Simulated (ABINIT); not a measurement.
## Beyond one shot: RbCdF3 (Pm-3m)

Aim: iterate the self-energy on RbCdF3 (Pm-3m) and follow the gap from cycle to cycle.

Calculated with ABINIT 10.8.3; LDA and many-body steps on it, plane waves.

### Step 1. The structure

The structure is cubic, space group Pm-3m (No. 221). Conventional cell: a = 4.425 Å, b = 4.425 Å, c = 4.425 Å, α = 90.00°, β = 90.00°, γ = 90.00°. Nearest to Rb lie 12 F at 3.13 Å. Cd has 6 F at 2.21 Å nearest. F has 2 Cd at 2.21 Å and 4 Rb at 3.13 Å nearest. Farther neighbours and most contacts between anions are not listed.

The cell and positions are those that the Materials Project relaxed with its own functionals (PBE, PBE+U or r2SCAN), kept fixed.

### Step 2. Empty states on the mesh, 2×2×2 mesh, 90 bands

This step: ABINIT 10.8.3; DFT, LDA, plane waves, norm-conserving pseudopotentials.

The sums over transitions need many empty states on a uniform mesh; this step solves for them.

run.abi

```
acell 3*1.0 Angstrom
rprim 
  4.424980730000 0.000000000000 0.000000000000
  0.000000000000 4.424980730000 0.000000000000
  0.000000000000 0.000000000000 4.424980730000
ntypat 3
znucl 37 48 9
natom 5
typat 1 2 3 3 3
xred 
  0.000000000000 0.000000000000 0.000000000000
  0.500000000000 0.500000000000 0.500000000000
  0.000000000000 0.500000000000 0.500000000000
  0.500000000000 0.000000000000 0.500000000000
  0.500000000000 0.500000000000 0.000000000000
pp_dirpath "pseudos"
pseudos "Rb.upf, Cd.upf, F.upf"
ecut 47
ngkpt 2 2 2
nshiftk 1
shiftk 0 0 0
kptopt 1
chksymbreak 0
iscf -2
irdden 1
istwfk *1
nband 90
nbdbuf 8
tolwfr 1e-09
nstep 60
prtvol 0
indata_prefix "in"
outdata_prefix "out"
tmpdata_prefix "tmp"
```

On the command line:

```
> OMP_NUM_THREADS=1 mpirun -n 8 abinit run.abi > log
```

Numbers of over 12 decimals in the logs are rounded to 6 here.

Log:

```text
.Version 10.8.3 of ABINIT. v10.8.2 released Aug 2026.

 Symmetries : space group Pm -3 m (#221); Bravais cP (primitive cubic)
[... echo of the input left out ...]
== DATASET  1 ==================================================================
-   mpi_nproc: 8, omp_nthreads: 1 (-1 if OMP is not activated)
-    --> not optimal distribution: autoparal keyword recommended in input file <--

--- !DatasetInfo
iteration_state: {dtset: 1, }
dimensions: {natom: 5, nkpt: 4, mband: 90, nsppol: 1, nspinor: 1, nspden: 1, mpw: 9045, }
cutoff_energies: {ecut:  47.0, pawecutdg:  -1.0, }
[...]
1.37455    1.43107    1.43107    1.47139    1.47139    1.47139    1.51408    1.51408
   1.51408    1.53636    1.53636    1.53636    1.55245    1.55245    1.55245    1.61140
   1.61142    1.61142
 prteigrs : prtvol=0 or 1, do not print more k-points.

== END DATASET(S) ==============================================================
================================================================================

 -outvars: echo values of variables after computation  --------
            nband          90
             nkpt           4
          spgroup         221
 [... the other variables as echoed above ...]

 Calculation completed.
```

Wall time 39 s (8 MPI ranks of Arm Neoverse V1, shared host); peak memory 0.63 GiB.

This step gave:

```yaml
gap: 2.920 eV
k_of_the_valence_top: 0.5, 0.5, 0.5
k_of_the_conduction_bottom: 0, 0, 0
least_direct_gap: 4.460 eV
k_points_computed: 4
lowest_point_of_the_top_converged_band_above_the_valence_top: 40.76 eV
```

On this mesh the gap is 2.920 eV.

The density comes from a self-consistent run that is not shown.

### Step 3. Screening, 2×2×2 mesh, 82 bands, screening to 106.1 eV

The RPA dielectric matrix is built and inverted for each q.

This step: RPA screening on LDA, plane waves, norm-conserving pseudopotentials.

run.abi, as its differences from that of step 2:

```diff
@@ -23,10 +23,11 @@
 chksymbreak 0
-iscf -2
-irdden 1
 istwfk *1
-nband 90
-nbdbuf 8
-tolwfr 1e-09
-nstep 60
-prtvol 0
+occopt 1
+irdwfk 1
+optdriver 3
+nband 82
+ecuteps 3.9
+inclvkb 2
+awtr 1
+symchi 1
 indata_prefix "in"
```

Log:

```text
.Version 10.8.3 of ABINIT. v10.8.2 released Aug 2026.

 Symmetries : space group Pm -3 m (#221); Bravais cP (primitive cubic)
[... echo of the input left out ...]
== DATASET  1 ==================================================================
-   mpi_nproc: 8, omp_nthreads: 1 (-1 if OMP is not activated)

--- !DatasetInfo
iteration_state: {dtset: 1, }
dimensions: {natom: 5, nkpt: 4, mband: 82, nsppol: 1, nspinor: 1, nspden: 1, mpw: 9045, }
cutoff_energies: {ecut:  47.0, pawecutdg:  -1.0, }
electrons: {nelect:   5.00000000E+01, charge:   0.00000000E+00, occopt:   1.00000000E+00, tsmear:   1.00000000E-02, }

 SCREENING: Calculation of the susceptibility and dielectric matrices

 Based on a program developped by R.W. Godby, V. Olevano, G. Onida, and L. Reining.
 Incorporated in ABINIT by V. Olevano, G.-M. Rignanese, and M. Torrent.
.Using double precision arithmetic ; gwpc =  8

[... cell and pseudopotentials left out ...]
--------------------------------------------------------------------------------

 ==== K-mesh for the wavefunctions ====
 Number of points in the irreducible wedge :     4
[... list of points left out ...]
 Together with 48 symmetry operations and time-reversal symmetry
 yields     8 points in the full Brillouin Zone.

 ==== Q-mesh for the screening function ====
 Number of points in the irreducible wedge :     4
[... list of points left out ...]
 Together with 48 symmetry operations and time-reversal symmetry
 yields     8 points in the full Brillouin Zone.

 setmesh: FFT mesh size selected  =    36x   36x   36
          total number of points  =        46656

 vcoul_init : cutoff-mode = AUXILIARY_FUNCTION
 q-points for optical limit:   1
     1)      0.000010    0.000020    0.000030

- screening: taking advantage of time-reversal symmetry
- Maximum band index for partially occupied states nbvw = 25
- Remaining bands to be divided among processors   nbcw = 57
- Number of bands treated by each node ~7

 Number of electrons calculated from density =   50.0000; Expected =   50.0000
 average of density, n =  0.085514
 r_s =    1.4081
 omega_plasma =   28.2082 [eV]

 calculating chi0 at frequencies [eV] :
  1    0.000000E+00    0.000000E+00
  2    0.000000E+00    2.820819E+01

--------------------------------------------------------------------------------
  q-point number  1        q = ( 0.000000, 0.000000, 0.000000) [r.l.u.]
--------------------------------------------------------------------------------
[... chi0 elements left out ...]
 For q-point:  0.000010 0.000020 0.000030
  dielectric constant =   2.4187
  dielectric constant without local fields =   2.5735

  Average fulfillment of the sum rule on Im[epsilon] for q-point    1 :     35.38  [%]
[... wings left out ...]
  q-point number  2        q = ( 0.500000, 0.000000, 0.000000) [r.l.u.]
--------------------------------------------------------------------------------
[... chi0 elements left out ...]
  Average fulfillment of the sum rule on Im[epsilon] for q-point    2 :     42.97  [%]

 [... 2 further q-points ...]
```

Wall time 12 s (8 MPI ranks); peak memory 1.8 GiB; 96 s of CPU time.

Numbers from this step:

```
ε∞ with local fields, on this mesh, along the program's q direction : 2.419
the same without local fields                                       : 2.574
plasma frequency                                                    : 28.21 eV
plane waves in the screening matrix                                 : 203
```

Local fields lower ε∞ by 6 %. On a Γ-centred mesh this coarse the value itself is usually too large, while a short band sum pulls it down.

### Step 4. G0W0

The self-energy is evaluated for the states that the input lists, and the levels follow from it, in one-shot runs by the linearised quasiparticle equation.

This step: G0W0 on LDA, plane waves, norm-conserving pseudopotentials.

run.abi, as its differences from that of step 3:

```diff
@@ -26,8 +26,17 @@
 irdwfk 1
-optdriver 3
+optdriver 4
 nband 82
+gwcalctyp 0
+ecutsigx 47
+symsigma 1
+nkptgw 2
+kptgw 
+  0.5000000000 0.5000000000 0.5000000000
+  0.0000000000 0.0000000000 0.0000000000
+bdgw 
+  24 28
+  23 28
 ecuteps 3.9
-inclvkb 2
-awtr 1
-symchi 1
+irdscr 1
+ppmodel 1
 indata_prefix "in"
```

Log:

```text
.Version 10.8.3 of ABINIT. v10.8.2 released Aug 2026.

 Symmetries : space group Pm -3 m (#221); Bravais cP (primitive cubic)
[... echo of the input left out ...]
== DATASET  1 ==================================================================
-   mpi_nproc: 8, omp_nthreads: 1 (-1 if OMP is not activated)

--- !DatasetInfo
iteration_state: {dtset: 1, }
dimensions: {natom: 5, nkpt: 4, mband: 82, nsppol: 1, nspinor: 1, nspden: 1, mpw: 9045, }
cutoff_energies: {ecut:  47.0, pawecutdg:  -1.0, }
electrons: {nelect:   5.00000000E+01, charge:   0.00000000E+00, occopt:   1.00000000E+00, tsmear:   1.00000000E-02, }

 SIGMA: Calculation of the GW corrections

 Based on a program developped by R.W. Godby, V. Olevano, G. Onida, and L. Reining.
 Incorporated in ABINIT by V. Olevano, G.-M. Rignanese, and M. Torrent.
.Using double precision arithmetic ; gwpc =  8

[... cell and pseudopotentials left out ...]
--------------------------------------------------------------------------------

 ==== K-mesh for the wavefunctions ====
 Number of points in the irreducible wedge :     4
[... list of points left out ...]
 Together with 48 symmetry operations and time-reversal symmetry
 yields     8 points in the full Brillouin Zone.

 ==== Q-mesh for screening function ====
 Number of points in the irreducible wedge :     4
[... list of points left out ...]
 Together with 48 symmetry operations and time-reversal symmetry
 yields     8 points in the full Brillouin Zone.

 vcoul_init : cutoff-mode = AUXILIARY_FUNCTION
 q-points for optical limit:   1
     1)      0.000010    0.000020    0.000030
 setmesh: FFT mesh size selected  =    54x   54x   54
          total number of points  =       157464

 Number of electrons calculated from density =   50.0000; Expected =   50.0000
 average of density, n =  0.085514
 r_s =    1.4081
 omega_plasma =   28.2082 [eV]

 === KS Band Gaps ===
  >>>> For spin  1
   Minimum direct gap =   4.4598 [eV], located at k-point      :   0.0000  0.0000  0.0000
   Fundamental gap    =   2.9194 [eV], Top of valence bands at :   0.5000  0.5000  0.5000
                                       Bottom of conduction at :   0.0000  0.0000  0.0000
 SIGMA fundamental parameters:
 PLASMON POLE MODEL  1
 number of plane-waves for SigmaX                 9045
 number of plane-waves for SigmaC and W            203
 number of plane-waves for wavefunctions          9045
 number of bands                                    82
 number of independent spin polarizations            1
 number of spinorial components                      1
 number of k-points in IBZ                           4
 number of q-points in IBZ                           4
 number of symmetry operations                      48
 number of k-points in BZ                            8
 number of q-points in BZ                            8
 number of frequencies for dSigma/dE                 9
 frequency step for dSigma/dE [eV]                0.25
 number of omega for Sigma on real axis              0
 max omega for Sigma on real axis  [eV]           0.00
 zcut for avoiding poles [eV]                     0.10

 EPSILON^-1 parameters (SCR file):
 dimension of the eps^-1 matrix on file            203
 dimension of the eps^-1 matrix used               203
 number of plane-waves for wavefunctions          9045
 number of bands                                    82
 number of q-points in IBZ                           4
 number of frequencies                               2
 number of real frequencies                          1
 number of imag frequencies                          1

 matrix elements of self-energy operator (all in [eV])

 Perturbative Calculation

--- !SelfEnergy_ee
iteration_state: {dtset: 1, }
kpoint     : [   0.500,    0.500,    0.500, ]
spin       : 1
KS_gap     :    7.414
QP_gap     :   10.861
Delta_QP_KS:    3.447
data: !SigmaeeData |
     Band     E0 <VxcDFT>   SigX SigC(E0)      Z dSigC/dE  Sig(E)    E-E0       E
       24   0.632 -25.499 -32.031   4.945   0.814  -0.229 -26.790  -1.292  -0.660
       25   0.632 -25.499 -32.031   4.945   0.814  -0.229 -26.790  -1.292  -0.660
       26   8.046 -10.260  -4.894  -2.920   0.881  -0.135  -8.104   2.156  10.201
       27   8.046 -10.260  -4.894  -2.920   0.881  -0.135  -8.104   2.156  10.201
       28   8.046 -10.260  -4.894  -2.920   0.881  -0.135  -8.104   2.156  10.201

--- !SelfEnergy_ee
iteration_state: {dtset: 1, }
kpoint     : [   0.000,    0.000,    0.000, ]
spin       : 1
KS_gap     :    4.460
QP_gap     :    8.102
Delta_QP_KS:    3.642
data: !SigmaeeData |
     Band     E0 <VxcDFT>   SigX SigC(E0)      Z dSigC/dE  Sig(E)    E-E0       E
       23  -0.909 -21.808 -29.277   5.538   0.791  -0.263 -23.336  -1.528  -2.437
       24  -0.909 -21.808 -29.277   5.538   0.791  -0.263 -23.336  -1.528  -2.437
       25  -0.909 -21.808 -29.277   5.538   0.791  -0.263 -23.336  -1.528  -2.437
       26   3.551 -12.449  -7.178  -2.854   0.875  -0.143 -10.335   2.114   5.665
       27   8.599  -8.476  -3.443  -2.770   0.891  -0.122  -6.459   2.017  10.616
       28   8.599  -8.476  -3.443  -2.770   0.891  -0.122  -6.459   2.017  10.616

== END DATASET(S) ==============================================================
================================================================================

 -outvars: echo values of variables after computation  --------
           etotal      0.0000000000E+00
            nband          82
             nkpt           4
          spgroup         221
 [... the other variables as echoed above ...]

 Calculation completed.
```

It took 5.7 s on 8 MPI ranks; peak memory 0.5 GiB; 44 s of CPU time.

This step gave:

```yaml
g0w0_gap_on_the_points_computed: 6.325 eV
starting_gap_on_the_mesh: 2.920 eV
k_of_the_valence_top: 0.5, 0.5, 0.5
k_of_the_conduction_bottom: 0, 0, 0
z_at_the_valence_top: 0.814
z_at_the_conduction_bottom: 0.875
least_direct_g0w0_gap_on_the_computed_points: 8.102 eV
```

The gap on the mesh goes from 2.92 eV to 6.33 eV, a correction of +3.41 eV.

### Step 5. evGW0, cycle 1

This step: evGW0 on LDA, plane waves, norm-conserving pseudopotentials.

run.abi, as its differences from that of step 4:

```diff
@@ -28,12 +28,16 @@
 nband 82
-gwcalctyp 0
+gwcalctyp 10
 ecutsigx 47
 symsigma 1
-nkptgw 2
+nkptgw 4
 kptgw 
+  0.0000000000 0.0000000000 0.0000000000
+  0.5000000000 0.0000000000 0.0000000000
+  0.5000000000 0.5000000000 0.0000000000
   0.5000000000 0.5000000000 0.5000000000
-  0.0000000000 0.0000000000 0.0000000000
 bdgw 
-  24 28
-  23 28
+  9 35
+  9 35
+  9 35
+  9 35
 ecuteps 3.9
```

Log:

```text
.Version 10.8.3 of ABINIT. v10.8.2 released Aug 2026.

 Symmetries : space group Pm -3 m (#221); Bravais cP (primitive cubic)
[... echo of the input left out ...]
== DATASET  1 ==================================================================
-   mpi_nproc: 8, omp_nthreads: 1 (-1 if OMP is not activated)

--- !DatasetInfo
iteration_state: {dtset: 1, }
dimensions: {natom: 5, nkpt: 4, mband: 82, nsppol: 1, nspinor: 1, nspden: 1, mpw: 9045, }
cutoff_energies: {ecut:  47.0, pawecutdg:  -1.0, }
electrons: {nelect:   5.00000000E+01, charge:   0.00000000E+00, occopt:   1.00000000E+00, tsmear:   1.00000000E-02, }

 SIGMA: Calculation of the GW corrections

 Based on a program developped by R.W. Godby, V. Olevano, G. Onida, and L. Reining.
 Incorporated in ABINIT by V. Olevano, G.-M. Rignanese, and M. Torrent.
.Using double precision arithmetic ; gwpc =  8

[... cell and pseudopotentials left out ...]
--------------------------------------------------------------------------------

 ==== K-mesh for the wavefunctions ====
 Number of points in the irreducible wedge :     4
[... list of points left out ...]
 Together with 48 symmetry operations and time-reversal symmetry
 yields     8 points in the full Brillouin Zone.

 ==== Q-mesh for screening function ====
 Number of points in the irreducible wedge :     4
[... list of points left out ...]
 Together with 48 symmetry operations and time-reversal symmetry
 yields     8 points in the full Brillouin Zone.

 vcoul_init : cutoff-mode = AUXILIARY_FUNCTION
 q-points for optical limit:   1
     1)      0.000010    0.000020    0.000030
 setmesh: FFT mesh size selected  =    54x   54x   54
          total number of points  =       157464

 Number of electrons calculated from density =   50.0000; Expected =   50.0000
[...]
--- !SelfEnergy_ee
iteration_state: {dtset: 1, }
kpoint     : [   0.500,    0.500,    0.000, ]
spin       : 1
KS_gap     :    6.601
QP_gap     :   10.433
Delta_QP_KS:    3.832
data: !SigmaeeData |
     Band     E_DFT   <VxcDFT>   E(N-1)  <Hhartree>   SigX  SigC[E(N-1)]    Z     dSigC/dE  Sig[E(N)]  DeltaE  E(N)_pert E(N)_diago
[...]
--- !SelfEnergy_ee
iteration_state: {dtset: 1, }
kpoint     : [   0.500,    0.500,    0.500, ]
spin       : 1
KS_gap     :    7.414
QP_gap     :   10.861
Delta_QP_KS:    3.447
data: !SigmaeeData |
     Band     E_DFT   <VxcDFT>   E(N-1)  <Hhartree>   SigX  SigC[E(N-1)]    Z     dSigC/dE  Sig[E(N)]  DeltaE  E(N)_pert E(N)_diago
[...]
34    13.082   -10.942    13.082    24.024    -4.860    -2.774     0.885    -0.131    -8.017     2.925    16.008    16.390
       35    13.082   -10.942    13.082    24.024    -4.860    -2.774     0.885    -0.131    -8.017     2.925    16.008    16.390

 New Fermi energy :        9.221611E-02 Ha ,    2.509328E+00 eV

 === QP Band Gaps ===
  >>>> For spin  1
   Minimum direct gap =   8.8072 [eV], located at k-point      :   0.0000  0.0000  0.0000
   Fundamental gap    =   6.9169 [eV], Top of valence bands at :   0.5000  0.5000  0.0000
                                       Bottom of conduction at :   0.0000  0.0000  0.0000

 writing QP data on file : out_QPS

 Convergence of QP corrections
 >>>>> For spin  1 <<<<<
.  kptgw no:  1; Maximum DeltaE = (   2.017   0.000) for band index: 27
.  kptgw no:  2; Maximum DeltaE = (  -1.636   0.000) for band index: 25
.  kptgw no:  3; Maximum DeltaE = (   2.194  -0.000) for band index: 27
.  kptgw no:  4; Maximum DeltaE = (  -1.571  -0.000) for band index: 21

== END DATASET(S) ==============================================================
================================================================================

 -outvars: echo values of variables after computation  --------
           etotal      0.0000000000E+00
            nband          82
             nkpt           4
          spgroup         221
 [... the other variables as echoed above ...]

 Calculation completed.
```

It took 24 s on 8 MPI ranks; peak memory 4.2 GiB.

This step gave:

* quasiparticle gap on the mesh: 6.917 eV
* gap of the density functional on the mesh: 2.920 eV
* k of the valence top: 0.5, 0.5, 0
* k of the conduction bottom: 0, 0, 0
* Z at the valence top: 0.814
* Z at the conduction bottom: 0.875
* least direct quasiparticle gap on the computed points: 8.807 eV

Against G0W0 in ABINIT (2×2×2 mesh, 82 bands, screening to 106.1 eV, Godby-Needs plasmon pole), the gap moves by +0.592 eV. This first cycle still uses the starting levels; it takes the full correction, at all points of the mesh, and its linearised value is 6.320 eV.

### Step 6. evGW0, cycle 2

The corrected levels of the last cycle go back in.

run.abi, as its differences from that of step 5:

```diff
@@ -45,2 +45,3 @@
 ppmodel 1
+irdqps 1
 indata_prefix "in"
```

Log:

```text
.Version 10.8.3 of ABINIT. v10.8.2 released Aug 2026.

 Symmetries : space group Pm -3 m (#221); Bravais cP (primitive cubic)
[... echo of the input left out ...]
== DATASET  1 ==================================================================
-   mpi_nproc: 8, omp_nthreads: 1 (-1 if OMP is not activated)

--- !DatasetInfo
iteration_state: {dtset: 1, }
dimensions: {natom: 5, nkpt: 4, mband: 82, nsppol: 1, nspinor: 1, nspden: 1, mpw: 9045, }
cutoff_energies: {ecut:  47.0, pawecutdg:  -1.0, }
[...]
.  kptgw no:  2; Maximum DeltaE = (   0.050  -0.000) for band index: 18
.  kptgw no:  3; Maximum DeltaE = (   0.044   0.000) for band index: 18
.  kptgw no:  4; Maximum DeltaE = (   0.039  -0.000) for band index: 21

== END DATASET(S) ==============================================================
================================================================================

 -outvars: echo values of variables after computation  --------
           etotal      0.0000000000E+00
            nband          82
             nkpt           4
          spgroup         221
 [... the other variables as echoed above ...]

 Calculation completed.
```

Elapsed: 24 s, on 8 MPI ranks; peak memory 4.2 GiB; 3.2 min of CPU time.

Numbers from this step:

| Quantity | Value |
| --- | --- |
| quasiparticle gap on the mesh | 6.791 eV |
| gap of the density functional on the mesh | 2.920 eV |
| k of the valence top | 0.5, 0.5, 0 |
| k of the conduction bottom | 0, 0, 0 |
| least direct quasiparticle gap on the computed points | 8.666 eV |

Against the cycle before, the gap moves by −0.126 eV.

(Continued in part 2 of 3.)

[Paths, hosts, dates, memory and timing lines, banners, echoed tables and standing remarks are left out of the program output.]

[Logs are printed without paths, hosts, clocks, repeated set-up lines and the standing remarks that a program may print on its own settings, such as how far it seeks lower states.]

[Runs of the session that timed out or met a known fault of the program may be left out.]

[Hosts, paths, dates, database ids (printed as entryN), source tags and the programs' standing remarks are cut or masked in the printed files.]

[G0W0 gaps are taken among the corrected bands and points alone; a level outside them can change the order at an edge.]

[Where the unnamed code stands beside ABINIT at settings called matched, ABINIT's density can come from a denser mesh and the files from another edition; pairs whose starting gaps differed by over 0.03 eV were left out, so agreement reads better than it is.]
